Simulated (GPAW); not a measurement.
SnBr2 (P-3m1), treated twice.

It takes space group P-3m1 (No. 164, trigonal). Conventional cell: a = 4.330 Å, b = 4.330 Å, c = 6.560 Å, α = 90.00°, β = 90.00°, γ = 120.00°. Nearest to Sn lie 6 Br at 3.01 Å. Br has 3 Sn at 3.01 Å nearest. Farther neighbours and most contacts between anions are not listed.

```
Sn Br
1.0
     4.32981    0.00000    0.00000
    -2.16490    3.74973    0.00000
     0.00000    0.00000    6.55991
Sn Br
1 2
Direct
  0.00000 0.00000 0.50000
  0.66667 0.33333 0.24500
  0.33333 0.66667 0.75500
```

The cell and positions are those that the Materials Project relaxed with its own functionals (PBE, PBE+U or r2SCAN), kept fixed.

The first (GPAW, G0W0 on LDA, PAW, 3×3×2 mesh, 166 bands, screening to 78 eV, Godby-Needs plasmon pole) moved the gap on the mesh from 1.75 eV to 2.80 eV.

What gap does the second give (GPAW, one-shot Hartree-Fock on LDA, PAW, 3×3×2 mesh, static)?

7.93 eV, that is +5.13 eV from the first. Without screening, exchange opens the gap far too much.

The 3×3×2 mesh is coarse for this cell, which bears on the long-range parts of exchange and screening.

Measured cost of this study's runs, whether or not they are used above (GPAW, SnBr2, 3 atoms, cutoff 450 eV), all on 4 MPI ranks of Arm Neoverse V1, shared host:

| run | level | k-mesh | bands | screening cutoff | frequencies | wall time |
| --- | --- | --- | --- | --- | --- | --- |
| SCF | LDA | 6×6×4 | – | – | – | 9.7 s |
| states at fixed density | LDA | 3×3×2 | 368 | – | – | 40 s |
| G0W0 | LDA | 3×3×2 | 166 | 78 eV | plasmon pole | 36 s |
| hybrid levels | Hartree-Fock on LDA | 3×3×2 | – | – | – | 3.4 s |

Each time is that of one step. Some steps read the files of earlier runs, which need not all be listed here.

[Paths, hosts, dates, memory and timing lines, banners, echoed tables and standing remarks are left out of the program output.]

[Logs are printed without paths, hosts, clocks, repeated set-up lines and the standing remarks that a program may print on its own settings, such as how far it seeks lower states.]

[Runs of the session that timed out or met a known fault of the program may be left out.]

[Hosts, paths, dates, database ids (printed as entryN), source tags and the programs' standing remarks are cut or masked in the printed files.]
